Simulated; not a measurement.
**Te_F (0) in a 72-atom cell of MgF2 (P4_2/mnm)**

Wanted: the geometry of Te_F at charge 0 in MgF2 (P4_2/mnm), and the states that it brings. We take a cell of 72 host atoms with 1 F taken out and 1 Te put in.

Program: an electronic-structure code. Level of theory: plane-wave PAW DFT, PBEsol; relaxation and single points of a defect supercell. Results are calculated unless marked as measured.

## Step 1: The structure

The cell holds 72 atoms: 24 Mg, 47 F and 1 Te. Its edges and angles: a = 9.279 Å, b = 9.279 Å, c = 9.191 Å, α = 90.0°, β = 90.0°, γ = 90.0°. It derives from MgF2 (space group P4_2/mnm). Nearest the centre at fractional (0.402, 0.598, 0.500): Te28 at 0.00 Å, Mg25 at 1.99 Å, Mg62 at 2.00 Å, Mg68 at 2.00 Å, F48 at 2.58 Å, F29 at 2.82 Å, F15 at 2.82 Å, F35 at 2.82 Å.

Coordinates:

```xyz
72
Lattice="9.2787 0.0000 0.0000 0.0000 9.2787 0.0000 0.0000 0.0000 9.1909" Properties=species:S:1:pos:R:3 pbc="T T T"
Mg    2.3197    2.3197    1.5318
Mg    0.0000    0.0000    0.0000
F     3.2315    3.2315    0.0000
F     3.7276    0.9118    1.5318
F     1.4079    1.4079    0.0000
F     0.9118    3.7276    1.5318
Mg    2.3197    2.3197    4.5955
Mg    0.0000    0.0000    3.0636
F     3.2315    3.2315    3.0636
F     3.7276    0.9118    4.5955
F     1.4079    1.4079    3.0636
F     0.9118    3.7276    4.5955
Mg    2.3197    2.3197    7.6591
Mg    0.0000    0.0000    6.1273
F     3.2315    3.2315    6.1273
F     3.7276    0.9118    7.6591
F     1.4079    1.4079    6.1273
F     0.9118    3.7276    7.6591
Mg    2.3197    6.9591    1.5318
Mg    0.0000    4.6394    0.0000
F     3.2315    7.8709    0.0000
F     3.7276    5.5512    1.5318
F     1.4079    6.0472    0.0000
F     0.9118    8.3669    1.5318
Mg    2.3197    6.9591    4.5955
Mg    0.0000    4.6394    3.0636
F     3.2315    7.8709    3.0636
Te    3.7276    5.5512    4.5955
F     1.4079    6.0472    3.0636
F     0.9118    8.3669    4.5955
Mg    2.3197    6.9591    7.6591
Mg    0.0000    4.6394    6.1273
F     3.2315    7.8709    6.1273
F     3.7276    5.5512    7.6591
F     1.4079    6.0472    6.1273
F     0.9118    8.3669    7.6591
Mg    6.9591    2.3197    1.5318
Mg    4.6394    0.0000    0.0000
F     7.8709    3.2315    0.0000
F     8.3669    0.9118    1.5318
F     6.0472    1.4079    0.0000
F     5.5512    3.7276    1.5318
Mg    6.9591    2.3197    4.5955
Mg    4.6394    0.0000    3.0636
F     7.8709    3.2315    3.0636
F     8.3669    0.9118    4.5955
F     6.0472    1.4079    3.0636
F     5.5512    3.7276    4.5955
Mg    6.9591    2.3197    7.6591
Mg    4.6394    0.0000    6.1273
F     7.8709    3.2315    6.1273
F     8.3669    0.9118    7.6591
F     6.0472    1.4079    6.1273
F     5.5512    3.7276    7.6591
Mg    6.9591    6.9591    1.5318
Mg    4.6394    4.6394    0.0000
F     7.8709    7.8709    0.0000
F     8.3669    5.5512    1.5318
F     6.0472    6.0472    0.0000
F     5.5512    8.3669    1.5318
Mg    6.9591    6.9591    4.5955
Mg    4.6394    4.6394    3.0636
F     7.8709    7.8709    3.0636
F     8.3669    5.5512    4.5955
F     6.0472    6.0472    3.0636
F     5.5512    8.3669    4.5955
Mg    6.9591    6.9591    7.6591
Mg    4.6394    4.6394    6.1273
F     7.8709    7.8709    6.1273
F     8.3669    5.5512    7.6591
F     6.0472    6.0472    6.1273
F     5.5512    8.3669    7.6591
```

Known beforehand: the electronic dielectric constant, (2.03, 2.03, 2.06), and the static one, (5.73, 5.73, 4.84), from a response run on this crystal (DFPT, PBEsol) at that run's own cell.

The cell's shortest repeat is 9.2 Å.

Spin is on, and the cell's moment is fixed at 1 μB.

## Step 2: Relaxing the atoms, PBEsol

Each atom starts 0.05 Å or so off its site in a random direction: a symmetric start keeps its symmetry, and would miss off-centre moves and Jahn–Teller distortions. Forces are taken at one point at (¼, ¼, ¼). The electron count is odd, so at least one spin is unpaired; this run locks the moment at 1 μB.

q0_M1.relax/input.yaml

```yaml
crystal:
  lattice:
    - [4.63936861, 0.0, 0.0]
    - [0.0, 4.63936861, 0.0]
    - [0.0, 0.0, 3.06364118]
  atoms:
    - { symbol: Mg, position: [0.5, 0.5, 0.5] }
    - { symbol: Mg, position: [0.0, 0.0, 0.0] }
    - { symbol: F, position: [0.69653738, 0.69653738, 0.0] }
    - { symbol: F, position: [0.80346262, 0.19653738, 0.5] }
    - { symbol: F, position: [0.30346262, 0.30346262, 0.0] }
    - { symbol: F, position: [0.19653738, 0.80346262, 0.5] }
  supercell: [2, 2, 3]
  defects: [{ substitution: { at: 27, symbol: Te } }]
basis:
  ecutwfc: 420
  xc_grid: 2
hamiltonian:
  xc: pbesol
  pseudopotentials: { kind: paw, paw: { folder: soft_1 }, xc_functional: pbe }
kpoints:
  mp_grid: { grid: [1, 1, 1], shift: [0.25, 0.25, 0.25] }
magnetization:
  spin_polarized: true
  initial_magnetization: 1
  spin_locking: { lock_magnetization: hard }
scf:
  occupations: { method: fixed }
  max_iter: 60
output:
  forces: true
  charged_corrections: { epsilon: [2.03, 2.03, 2.06], static_epsilon: [5.73, 5.73, 4.84] }
relax:
  f_tol: 0.02
  max_steps: 80
  random_displacement: { amplitude: 0.05, seed: 8518 }
checkpoint:
  write: "../q0_M1.relax.run"
  compress: false
  write_wavefunctions: true
  write_every: 100000
```

Launch:

```console
$ dft run input.yaml --threads 4 --pin off --max-ram 15073MiB --backend cpu --events-out ev --progress --plain --runs-dir out
```

Numbers of over 12 decimals in the logs are rounded to 6 here.

What it wrote:

```text
[... repeated set-up lines and file paths are left out, and long positions are rounded to six places ...]
Engine: dft, aarch64-unknown-linux-gnu
Pseudopotentials: kind: paw
Pseudopotential: Mg, paw, valence charge 10, recommended cutoff 420 eV (normal), soft_1/Mg.paw
Pseudopotential: F, paw, valence charge 7, recommended cutoff 420 eV (normal), soft_1/F.paw
Pseudopotential: Te, paw, valence charge 16, recommended cutoff 420 eV (normal), soft_1/Te.paw
Functional definition: PBEsol
  exchange = pbesol_x
  correlation = pbesol_c
Crystal: 72 atoms, lattice volume = 791.292 Å³
Basis set: ecut = 420 eV, 15483 PW (Γ), exchange–correlation on 128×128×128 points (8 copies of the dense FFT grid, shifted against one another)
Bands: 365, of which v1, the nominal top of the filled ones, is band 293 counted from 1 (292 counted from 0)
Symmetry: 1 space group operations
k-points: 1
Non-local potential: Mg, projectors of the file, l = 0: 3, l = 1: 2, l = 2: 1
Non-local potential: F, projectors of the file, l = 0: 2, l = 1: 2, l = 2: 1
Non-local potential: Te, projectors of the file, l = 0: 2, l = 1: 2, l = 2: 2, l = 3: 1
PAW form: soft (Blöchl's): semilocal exchange-correlation on the pseudo side does not see the compensation charge
PAW frozen core: Mg, regenerated for the run's functional, and the local potential with it (the file was generated under x = pbe(κ = 0.804, μ = 0.219515), c = pbe(β = 0.066725))
PAW frozen core: F, regenerated for the run's functional, and the local potential with it (the file was generated under x = pbe(κ = 0.804, μ = 0.219515), c = pbe(β = 0.066725))
PAW frozen core: Te, regenerated for the run's functional, and the local potential with it (the file was generated under x = pbe(κ = 0.804, μ = 0.219515), c = pbe(β = 0.066725))
PAW one-centre angular grid: Mg, 110 points (default); XC on 64 Gauss nodes
PAW one-centre angular grid: F, 110 points (default); XC on 64 Gauss nodes
PAW one-centre angular grid: Te, 590 points (default); XC on 64 Gauss nodes
Initial density: superposition of atomic densities (chi_scale 0.1, normalization cell, long waves 17 % of neutral atoms (reshape's long-wave potential 1.17 eV rms, cloud 1.98 Å wide))
Starting moments: Σ|m| = 1 μB on 72 of 72 sites
Initial wavefunctions: pseudopotential atomic-orbital guess
Functional: x = pbesol(κ = 0.804, μ = 0.123457), c = pbesol(β = 0.046)
SCF iter   1: F=—  HF=-90561.956161 eV  |F-HF|=—  |Δ(HF+E_count)|=         —  Δρ=6.68e-2 (↑6.32e-2 ↓6.68e-2)  dr2=1.40e2  dr2_m=2.96e-1  M=1.000 μB ∫|m|=1.057 μB  β_m=0.30  ethr=3.10e-3  ⟨swp⟩=8.0  Hψ=2606  notcnv=0  defer=138
preconditioner: auto → Resta (q_TF=auto, 2.594 Å⁻¹)  ε∞=3.1  [insulator: Δε(μ)=0.190 eV  Ē_g=17.745 eV  n_scr=250 (ndim 8)  ℏωp=25.8 eV  f_vac=0.005  ε∞_Penn≈3.1]
spin=Collinear: Resta preconditioning applied to the charge; magnetization (m = ρ↑ − ρ↓) channel mixes plain (no charge-response kernel on spin).
SCF iter   2: F=—  HF=-90530.706920 eV  |F-HF|=—  |Δ(HF+E_count)|=    3.12e1  Δρ=3.79e-2 (↑3.49e-2 ↓3.79e-2)  dr2=5.58e1  dr2_m=1.73e-1  M=1.000 μB ∫|m|=1.047 μB  β_m=0.48  ethr=3.10e-3  ⟨swp⟩=4.0  Hψ=1353  notcnv=0  defer=137
SCF iter   3: F=—  HF=-90516.575143 eV  |F-HF|=—  |Δ(HF+E_count)|=    1.41e1  Δρ=1.94e-2 (↑1.39e-2 ↓1.94e-2)  dr2=7.07e0  dr2_m=2.63e-1  M=1.000 μB ∫|m|=1.178 μB  β_m=0.52  ethr=3.10e-3  ⟨swp⟩=4.0  Hψ=1339  notcnv=0  defer=139
SCF iter   4: F=—  HF=-90515.128529 eV  |F-HF|=—  |Δ(HF+E_count)|=    1.45e0  Δρ=7.04e-3 (↑6.33e-3 ↓7.04e-3)  dr2=1.23e0  dr2_m=8.30e-2  M=1.000 μB ∫|m|=1.131 μB  β_m=0.61  ethr=1.21e-3  ⟨swp⟩=2.0  Hψ=1127  notcnv=0  defer=139
SCF iter   5: F=—  HF=-90514.962048 eV  |F-HF|=—  |Δ(HF+E_count)|=   1.66e-1  Δρ=2.37e-3 (↑1.80e-3 ↓2.37e-3)  dr2=1.58e-1  dr2_m=6.36e-3  M=1.000 μB ∫|m|=1.102 μB  β_m=0.69  ethr=2.10e-4  ⟨swp⟩=2.5  Hψ=1128  notcnv=0  defer=140
SCF iter   6: F=—  HF=-90514.962838 eV  |F-HF|=—  |Δ(HF+E_count)|=   7.89e-4  Δρ=6.48e-4 (↑6.48e-4 ↓6.21e-4)  dr2=1.29e-2  dr2_m=1.07e-4  M=1.000 μB ∫|m|=1.086 μB  β_m=0.81  ethr=2.70e-5  ⟨swp⟩=3.0  Hψ=1090  notcnv=0  defer=141
SCF iter   7: F=—  HF=-90514.968434 eV  |F-HF|=—  |Δ(HF+E_count)|=   5.60e-3  Δρ=3.89e-4 (↑3.80e-4 ↓3.89e-4)  dr2=3.00e-3  dr2_m=8.02e-6  M=1.000 μB ∫|m|=1.081 μB  β_m=0.73  ethr=2.20e-6  ⟨swp⟩=3.0  Hψ=1001  notcnv=0  defer=141
SCF iter   8: F=—  HF=-90514.970227 eV  |F-HF|=—  |Δ(HF+E_count)|=   1.79e-3  Δρ=9.36e-5 (↑9.36e-5 ↓9.01e-5)  dr2=1.93e-4  dr2_m=2.05e-6  M=1.000 μB ∫|m|=1.081 μB  β_m=0.78  ethr=5.13e-7  ⟨swp⟩=2.0  Hψ=1123  notcnv=0  defer=141
SCF iter   9: F=—  HF=-90514.970340 eV  |F-HF|=—  |Δ(HF+E_count)|=   1.13e-4  Δρ=3.06e-5 (↑2.79e-5 ↓3.06e-5)  dr2=2.00e-5  dr2_m=2.00e-7  M=1.000 μB ∫|m|=1.081 μB  β_m=0.81  ethr=3.30e-8  ⟨swp⟩=2.0  Hψ=987  notcnv=0  defer=141
SCF iter  10: F=-90514.970354 eV  HF=-90514.970355 eV  |F-HF|=6.40e-7  |Δ(HF+E_count)|=   1.50e-5  Δρ=1.15e-5 (↑1.10e-5 ↓1.15e-5)  dr2=2.49e-6  dr2_m=1.83e-8  M=1.000 μB ∫|m|=1.081 μB  ethr=1.71e-9  ⟨swp⟩=4.0  Hψ=2247  notcnv=0
SCF 1 converged in 10 iterations: F = -90514.970354 eV  dr2 = 2.49e-6
  greatest PAW one-centre occupation: 1.001 electrons in one spin orbital (limit 2), on the Mg atom at site 24 (counted from 0), in its partial waves of l = 1
relax step   1: F+E_penalty+E_count = -90514.97035430 eV  Δ(F+E_penalty+E_count) = +0.000e0 eV  max|allowed force component| = 1.095e1 eV/Å  Δτ_max = 0.0000 Å  (10 SCF iters, dr2 threshold 1.00e-5 eV, accepted)
[... the SCF cycles and remarks between the steps are left out from here to the last step ...]
relax step   2: F+E_penalty+E_count = -90520.37831761 eV  Δ(F+E_penalty+E_count) = -5.408e0 eV  max|allowed force component| = 5.236e0 eV/Å  Δτ_max = 0.1938 Å  (5 SCF iters, dr2 threshold 1.00e-4 eV, accepted)
relax step   3: F+E_penalty+E_count = -90523.58061520 eV  Δ(F+E_penalty+E_count) = -3.202e0 eV  max|allowed force component| = 1.281e0 eV/Å  Δτ_max = 0.1982 Å  (5 SCF iters, dr2 threshold 1.00e-4 eV, accepted)
relax step   4: F+E_penalty+E_count = -90524.57604468 eV  Δ(F+E_penalty+E_count) = -9.954e-1 eV  max|allowed force component| = 3.754e-1 eV/Å  Δτ_max = 0.2000 Å  (6 SCF iters, dr2 threshold 1.00e-4 eV, accepted)
relax step   5: F+E_penalty+E_count = -90524.64889103 eV  Δ(F+E_penalty+E_count) = -7.285e-2 eV  max|allowed force component| = 8.285e-2 eV/Å  Δτ_max = 0.1357 Å  (7 SCF iters, dr2 threshold 8.81e-6 eV, accepted)
relax step   6: F+E_penalty+E_count = -90524.65090523 eV  Δ(F+E_penalty+E_count) = -2.014e-3 eV  max|allowed force component| = 2.523e-2 eV/Å  Δτ_max = 0.0182 Å  (6 SCF iters, dr2 threshold 4.29e-7 eV, accepted)
SCF iter   1: F=—  HF=-90524.649670 eV  |F-HF|=—  |Δ(HF+E_count)|=         —  Δρ=2.22e-4 (↑1.86e-4 ↓2.22e-4)  dr2=1.25e-3  dr2_m=1.47e-5  M=1.000 μB ∫|m|=1.083 μB  β_m=0.30  ethr=1.72e-6  ⟨swp⟩=4.5  Hψ=1402  notcnv=0  defer=141
SCF iter   2: F=—  HF=-90524.649431 eV  |F-HF|=—  |Δ(HF+E_count)|=   2.39e-4  Δρ=1.35e-4 (↑1.14e-4 ↓1.35e-4)  dr2=4.06e-4  dr2_m=6.53e-6  M=1.000 μB ∫|m|=1.083 μB  β_m=0.49  ethr=2.14e-7  ⟨swp⟩=2.0  Hψ=1176  notcnv=0  defer=140
SCF iter   3: F=—  HF=-90524.649342 eV  |F-HF|=—  |Δ(HF+E_count)|=   8.84e-5  Δρ=2.72e-5 (↑2.69e-5 ↓2.72e-5)  dr2=1.02e-5  dr2_m=4.49e-7  M=1.000 μB ∫|m|=1.083 μB  β_m=0.74  ethr=6.94e-8  ⟨swp⟩=3.0  Hψ=1119  notcnv=0  defer=136
SCF iter   4: F=—  HF=-90524.651151 eV  |F-HF|=—  |Δ(HF+E_count)|=   1.81e-3  Δρ=9.35e-6 (↑9.07e-6 ↓9.35e-6)  dr2=1.41e-6  dr2_m=8.90e-9  M=1.000 μB ∫|m|=1.083 μB  β_m=0.65  ethr=1.75e-9  ⟨swp⟩=3.0  Hψ=1378  notcnv=0  defer=136
iter 5 did not close the SCF: its close was put off for a magnetic moment that had not settled (scf_convergence_deferred on its scf_iter line)
SCF iter   5: F=-90524.651151 eV  HF=-90524.651151 eV  |F-HF|=1.37e-8  |Δ(HF+E_count)|=   3.14e-7  Δρ=1.96e-6 (↑1.96e-6 ↓1.92e-6)  dr2=7.18e-8  dr2_m=2.11e-9  M=1.000 μB ∫|m|=1.083 μB  β_m=0.75  ethr=1.71e-11  ⟨swp⟩=3.0  Hψ=2365  notcnv=0
SCF iter   6: F=-90524.651151 eV  HF=-90524.651151 eV  |F-HF|=2.44e-9  |Δ(HF+E_count)|=   4.74e-9  Δρ=5.20e-7 (↑5.20e-7 ↓5.19e-7)  dr2=6.31e-9  dr2_m=2.01e-10  M=1.000 μB ∫|m|=1.083 μB  ethr=1.23e-11  ⟨swp⟩=2.0  Hψ=2229  notcnv=0
SCF 7 converged in 6 iterations: F = -90524.651151 eV  dr2 = 6.31e-9
relax step   7: F+E_penalty+E_count = -90524.65115093 eV  Δ(F+E_penalty+E_count) = -2.457e-4 eV  max|allowed force component| = 1.138e-2 eV/Å  Δτ_max = 0.0055 Å  (6 SCF iters, accepted)
NSCF: frozen V_eff on 1 k-points
the band table was solved once a step of the walk had ended and its energy, with any forces and stress, was formed, with the checks that follow a solve (3063 applications of the Hamiltonian). They found nothing against the state; [...]
SCF converged after 6 iterations
Stability checked in part: among states of this total moment the steps that led to this state did not find it unstable. No probe was made; neither looks for a lower state of another moment (fixed_total_moment; see scf.lower_state_search)
Magnetization: 1.0000 μB (293.0000 up, 292.0000 down)
Absolute magnetization: 1.0730 μB (∫|ρ↑−ρ↓|, with the PAW one-centre terms)
Spin contamination: 0.0024 ħ² per cell (⟨S²⟩ above its minimum at these occupations)
Per-site moments (μB) at R_I (Å): [(0.000139843, 0.815921), (-1.3495527012621796e-6, 0.802041), (3.8878787618471334e-5, 0.822333), [... 69 left out ...]
Free energy (F): -90524.651151 eV
Harris-Foulkes:  -90524.651151 eV  (|F-HF|=2.44e-9)
Internal energy: -90524.651151 eV  (E = F + TS)
E sigma→0 (E₀):  -90524.651151 eV
Fermi energy:    6.129501 (↑ 5.912842, ↓ 6.129501) eV
--- Per-component energies (eV) ---
  E_band       = -9896.104081
  E_kinetic    = 11243.478415
  E_local      = -66623.966747  (includes V_loc(G=0)·N_el)
  E_nonlocal   = 8873.953113
  E_hartree    = 23511.293061
  E_xc         = -4360.256592
  E_vxc        = -5577.424840  (∫ρ·V_xc dr)
  E_paw        = -20870.793348  (= ΣΔE_a)
  E_vpaw       = -4834.760509  (= ΣTr[D̂ρ^β])
  E_aug_tail   = 0.029446  (compensation charges beyond the density's cutoff)
  E_ewald      = -42302.170810
  E_core_change = 3.782312  (= ΣΔE_core)
  E_smearing   = -0.000000  (= −TS)
  E_closure    = -0.000000  (closes the sum)
  Σ components = -90524.651151   (vs F -90524.651151, Δ=0.00e0)
--- Forces (eV/Å), atoms counted from 1 ---
  atom   1  Mg    -0.00053682    -0.00287232    -0.00198253
  atom   2  Mg     0.00312306    -0.00157712     0.00091431
  [... 12 atoms left out ...]
  atom  15  F      0.00028339    -0.00383023     0.00128355
  [... 9 atoms left out ...]
  atom  25  Mg     0.00799985     0.00764996     0.00481609
  [... 2 atoms left out ...]
  atom  28  Te    -0.00212132     0.01138285    -0.00189169
  atom  29  F     -0.00581428    -0.00111810    -0.00132332
  [... 3 atoms left out ...]
  atom  33  F     -0.00021011    -0.00181184    -0.00363806
  [... 1 atom left out ...]
  atom  35  F     -0.00574021    -0.00016105     0.00089040
  [... 12 atoms left out ...]
  atom  48  F      0.00236584    -0.00399546    -0.00003653
  [... 13 atoms left out ...]
  atom  62  Mg     0.00286581     0.00062872    -0.00501293
  [... 5 atoms left out ...]
  atom  68  Mg     0.00373755    -0.00545789     0.00169229
  [... 2 atoms left out ...]
  atom  71  F     -0.00214033     0.00024886     0.00064455
  [... 1 atom left out ...]
  max |Σ_I F_I| component: 6.35e-5 eV/Å
--- Band table (eV) ---
  k-point 0 ↑: bands = ["-67.9923", "-67.9591", "-67.8484", "-67.8470", [... 357 left out ...] "18.1948", "18.2336", "18.2734", "18.3324"]
  k-point 0 ↓: bands = ["-67.9922", "-67.9591", "-67.8495", "-67.8481", [... 357 left out ...] "18.2099", "18.2465", "18.2957", "18.3424"]
--- Relaxed structure (7 steps of the walk, 7 accepted, 0 SCFs on fresh bases) ---
  F+E_penalty+E_count = -90524.65115093 eV   max|allowed force component| = 1.138e-2 eV/Å
  atoms:
    - { symbol: Mg, position: [0.251409, 0.247457, 0.164986] }
    - { symbol: Mg, position: [0.003390, -0.003391, -7.335270903590002e-5] }
    [... 12 atoms left out ...]
    - { symbol: F, position: [0.361508, 0.333503, 0.672063] }
    [... 9 atoms left out ...]
    - { symbol: Mg, position: [0.202672, 0.791747, 0.499717] }
    [... 2 atoms left out ...]
    - { symbol: Te, position: [0.395998, 0.616756, 0.499956] }
    - { symbol: F, position: [0.124776, 0.673428, 0.328782] }
    [... 3 atoms left out ...]
    - { symbol: F, position: [0.322292, 0.878570, 0.671498] }
    [... 1 atom left out ...]
    - { symbol: F, position: [0.124931, 0.673310, 0.670841] }
    [... 12 atoms left out ...]
    - { symbol: F, position: [0.609845, 0.385865, 0.500055] }
    [... 13 atoms left out ...]
    - { symbol: Mg, position: [0.529432, 0.470001, 0.314120] }
    [... 5 atoms left out ...]
    - { symbol: Mg, position: [0.529588, 0.470423, 0.685967] }
    [... 2 atoms left out ...]
    - { symbol: F, position: [0.671818, 0.635494, 0.673178] }
    [... 1 atom left out ...]
```

Elapsed: 3.4 min, on 4 threads of Arm Neoverse V1, shared host; peak memory 3.1 GiB; 13 min of CPU time.

The steps of the relaxation:

```tsv
step	energy less that of the first step (eV)	largest force component (eV/Å)
1	0.0000	10.9466
2	-5.4080	5.2360
3	-8.6103	1.2810
4	-9.6057	0.3754
5	-9.6785	0.0829
6	-9.6806	0.0252
7	-9.6808	0.0114
```

The atoms that moved most (Å, from the sites as typed, ahead of the random displacement):

```tsv
atom	dx	dy	dz	length
Mg25	-0.439	0.387	-0.002	0.585
Mg62	0.273	-0.278	-0.176	0.428
Mg68	0.275	-0.275	0.178	0.427
F33	-0.241	0.281	0.045	0.373
F27	-0.240	0.279	-0.045	0.371
F30	-0.270	0.249	0.000	0.367
F29	-0.250	0.201	-0.041	0.323
F35	-0.248	0.200	0.039	0.321
```

The largest force component ends at 0.0114 eV/Å, within the tolerance of 0.02 eV/Å. The energy fell by 9.68 eV, counted from the randomly displaced start.

Neighbours of Te28 at the end:

```tsv
atom	distance (Å)
Mg25	2.420
Mg68	2.511
Mg62	2.511
F48	2.920
F27	2.975
F33	2.976
F35	3.011
F29	3.014
F65	3.016
F71	3.019
```

(Continued in part 2 of 2.)

[Logs are printed without paths, hosts, clocks, repeated set-up lines and the standing remarks that a program may print on its own settings, such as how far it seeks lower states.]

[Hosts, paths, dates, database ids (printed as entryN), source tags and the programs' standing remarks are cut or masked in the printed files.]

[A defect's name tells the site on which it was built; relaxed atoms can leave that site.]

[For some hosts the program warned that the k-mesh of the response run may be too coarse for force constants and the static dielectric constant; such warnings are not shown here.]
